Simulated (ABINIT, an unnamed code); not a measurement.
# MgH2O2 (C2): G0W0 with ABINIT, start to end, part 3 of 3

Wanted: ground state, empty states, screening and self-energy for MgH2O2 (C2).

ABINIT 10.8.3; LDA and many-body steps on it, plane waves. Known limits of the many-body steps: not at the basis limit; coarse k mesh.

So far. Step 4 (Empty states on the mesh, 4×4×2 mesh, 147 bands): On this mesh the gap is 3.968 eV. Step 5 (Screening, 4×4×2 mesh, 139 bands, screening to 217.7 eV): Local fields lower ε∞ by 8 %. On a Γ-centred mesh this coarse the value itself is usually too large, while a short band sum pulls it down.

## 6. Self-energy, 4×4×2 mesh, 139 bands, screening to 217.7 eV

The self-energy is evaluated for the states that the input lists, and the levels follow from it, in one-shot runs by the linearised quasiparticle equation.

This step: G0W0 on LDA, plane waves, norm-conserving pseudopotentials.

Input file run.abi:

```
acell 3*1.0 Angstrom
rprim 
  2.757685000000 -1.585117000000 0.000000000000
  2.757685000000 1.585117000000 0.000000000000
  -0.421957000000 0.000000000000 4.872083000000
ntypat 3
znucl 12 1 8
natom 5
typat 1 2 2 3 3
xred 
  0.969525000000 0.030475000000 -0.000000000000
  0.192992000000 0.412424000000 0.592471000000
  0.587576000000 0.807008000000 0.407529000000
  0.283862000000 0.341340000000 0.784642000000
  0.658660000000 0.716138000000 0.215358000000
pp_dirpath "pseudos"
pseudos "Mg.upf, H.upf, O.upf"
ecut 38
ngkpt 4 4 2
nshiftk 1
shiftk 0 0 0
kptopt 1
chksymbreak 0
istwfk *1
occopt 1
irdwfk 1
optdriver 4
nband 139
gwcalctyp 0
ecutsigx 38
symsigma 1
nkptgw 1
kptgw 
  0.0000000000 0.0000000000 0.0000000000
bdgw 
  11 14
ecuteps 8
irdscr 1
ppmodel 1
indata_prefix "in"
outdata_prefix "out"
tmpdata_prefix "tmp"
```

Run with:

```sh
OMP_NUM_THREADS=1 mpirun -n 4 abinit run.abi > log
```

Numbers of over 12 decimals in the logs are rounded to 6 here.

Output:

```text
.Version 10.8.3 of ABINIT. v10.8.2 released Aug 2026.

 Symmetries : space group C2 (#  5); Bravais mC (1-face-center monocl.)
[... echo of the input left out ...]
== DATASET  1 ==================================================================
-   mpi_nproc: 4, omp_nthreads: 1 (-1 if OMP is not activated)

--- !DatasetInfo
iteration_state: {dtset: 1, }
dimensions: {natom: 5, nkpt: 14, mband: 139, nsppol: 1, nspinor: 1, nspden: 1, mpw: 3246, }
cutoff_energies: {ecut:  38.0, pawecutdg:  -1.0, }
electrons: {nelect:   2.40000000E+01, charge:   0.00000000E+00, occopt:   1.00000000E+00, tsmear:   1.00000000E-02, }

 SIGMA: Calculation of the GW corrections

 Based on a program developped by R.W. Godby, V. Olevano, G. Onida, and L. Reining.
 Incorporated in ABINIT by V. Olevano, G.-M. Rignanese, and M. Torrent.
.Using double precision arithmetic ; gwpc =  8

[... cell and pseudopotentials left out ...]
--------------------------------------------------------------------------------

 ==== K-mesh for the wavefunctions ====
 Number of points in the irreducible wedge :    14
[... list of points left out ...]
 Together with  2 symmetry operations and time-reversal symmetry
 yields    32 points in the full Brillouin Zone.

 ==== Q-mesh for screening function ====
 Number of points in the irreducible wedge :    14
[... list of points left out ...]
 Together with  2 symmetry operations and time-reversal symmetry
 yields    32 points in the full Brillouin Zone.

 vcoul_init : cutoff-mode = AUXILIARY_FUNCTION
 q-points for optical limit:   1
     1)      0.000010    0.000020    0.000030
 setmesh: FFT mesh size selected  =    36x   36x   54
          total number of points  =        69984

 Number of electrons calculated from density =   24.0000; Expected =   24.0000
 average of density, n =  0.083496
 r_s =    1.4193
 omega_plasma =   27.8732 [eV]

 === KS Band Gaps ===
  >>>> For spin  1
   Minimum direct gap =   3.9678 [eV], located at k-point      :   0.0000  0.0000  0.0000
   Fundamental gap    =   3.9678 [eV], Top of valence bands at :   0.0000  0.0000  0.0000
                                       Bottom of conduction at :   0.0000  0.0000  0.0000
 SIGMA fundamental parameters:
 PLASMON POLE MODEL  1
 number of plane-waves for SigmaX                 3215
 number of plane-waves for SigmaC and W            303
 number of plane-waves for wavefunctions          3215
 number of bands                                   139
 number of independent spin polarizations            1
 number of spinorial components                      1
 number of k-points in IBZ                          14
 number of q-points in IBZ                          14
 number of symmetry operations                       2
 number of k-points in BZ                           32
 number of q-points in BZ                           32
 number of frequencies for dSigma/dE                 9
 frequency step for dSigma/dE [eV]                0.25
 number of omega for Sigma on real axis              0
 max omega for Sigma on real axis  [eV]           0.00
 zcut for avoiding poles [eV]                     0.10

 EPSILON^-1 parameters (SCR file):
 dimension of the eps^-1 matrix on file            303
 dimension of the eps^-1 matrix used               303
 number of plane-waves for wavefunctions          3215
 number of bands                                   139
 number of q-points in IBZ                          14
 number of frequencies                               2
 number of real frequencies                          1
 number of imag frequencies                          1

 matrix elements of self-energy operator (all in [eV])

 Perturbative Calculation

--- !SelfEnergy_ee
iteration_state: {dtset: 1, }
kpoint     : [   0.000,    0.000,    0.000, ]
spin       : 1
KS_gap     :    3.968
QP_gap     :    7.037
Delta_QP_KS:    3.069
data: !SigmaeeData |
     Band     E0 <VxcDFT>   SigX SigC(E0)      Z dSigC/dE  Sig(E)    E-E0       E
       11   0.244 -19.618 -25.623   3.984   0.801  -0.248 -21.238  -1.620  -1.376
       12   0.279 -19.664 -25.588   3.941   0.801  -0.248 -21.253  -1.589  -1.310
       13   4.247 -11.595  -6.750  -3.124   0.860  -0.163 -10.115   1.480   5.727
       14   8.714  -9.711  -4.378  -3.513   0.871  -0.148  -8.126   1.585  10.299

== END DATASET(S) ==============================================================
================================================================================

 -outvars: echo values of variables after computation  --------
           etotal      0.0000000000E+00
            nband         139
             nkpt          14
          spgroup           5
 [... the other variables as echoed above ...]

 Calculation completed.
```

Hardware: 4 MPI ranks of Arm Neoverse V2, shared host.

This step gave:

```
G0W0 gap on the points computed              : 7.037 eV
starting gap on the mesh                     : 3.968 eV
k of the valence top                         : 0, 0, 0
k of the conduction bottom                   : 0, 0, 0
Z at the valence top                         : 0.801
Z at the conduction bottom                   : 0.86
least direct G0W0 gap on the computed points : 7.037 eV
```

The gap on the mesh goes from 3.97 eV to 7.04 eV, a correction of +3.07 eV.

Limits: finite bands, cutoff and mesh; coarse k mesh. v1 is the top filled band, c1 the lowest empty one. The levels before and after the correction (eV, zero at the valence-band top of each column):

```csv
,conduction bottom,valence top
Kohn-Sham,3.97,0.00
G0W0,7.04,0.00
```

```csv
,level,energy (eV)
Kohn-Sham,Γ v2,-0.035
Kohn-Sham,Γ v1,0.000
Kohn-Sham,Γ c1,3.968
Kohn-Sham,Γ c2,8.435
G0W0,Γ v2,-0.066
G0W0,Γ v1,0.000
G0W0,Γ c1,7.037
G0W0,Γ c2,11.609
```

## 8. What came out

```yaml
lda_gap: 3.97 eV, direct
g0w0_gap_on_the_mesh: 7.04 eV
gw_settings: 4×4×2 mesh, 139 bands, screening to 217.7 eV, Godby-Needs plasmon pole
known_limits: not at the basis limit; coarse k mesh
```

What this shows: G0W0 moves the gap on the mesh from 3.97 eV to 7.04 eV (+3.07 eV), with Z of 0.80 and 0.86 at the edges. Local fields lower the RPA ε∞ on this mesh from 2.83 to 2.60; a Γ-centred mesh this coarse tends to raise both, most where the direct gap is narrow, while a short band sum lowers them. Only 1 of the mesh's irreducible points was corrected, so a valley elsewhere could overtake. Bands and cutoff are finite, so the gap is not at the basis limit. The miss can reach some tenths of an eV and take either sign; the mesh is an error of its own. In the G0W0 run levels were corrected at 1 k point alone, so a gap called «on the mesh» is the least over those, and an edge elsewhere would be missed. The 4×4×2 mesh is coarse for this cell, which bears on the long-range parts of exchange and screening.

[Paths, hosts, dates, memory and timing lines, banners, echoed tables and standing remarks are left out of the program output.]

[Logs are printed without paths, hosts, clocks, repeated set-up lines and the standing remarks that a program may print on its own settings, such as how far it seeks lower states.]

[Runs of the session that timed out or met a known fault of the program may be left out.]

[Hosts, paths, dates, database ids (printed as entryN), source tags and the programs' standing remarks are cut or masked in the printed files.]

[G0W0 gaps are taken among the corrected bands and points alone; a level outside them can change the order at an edge.]

[Where the unnamed code stands beside ABINIT at settings called matched, ABINIT's density can come from a denser mesh and the files from another edition; pairs whose starting gaps differed by over 0.03 eV were left out, so agreement reads better than it is.]
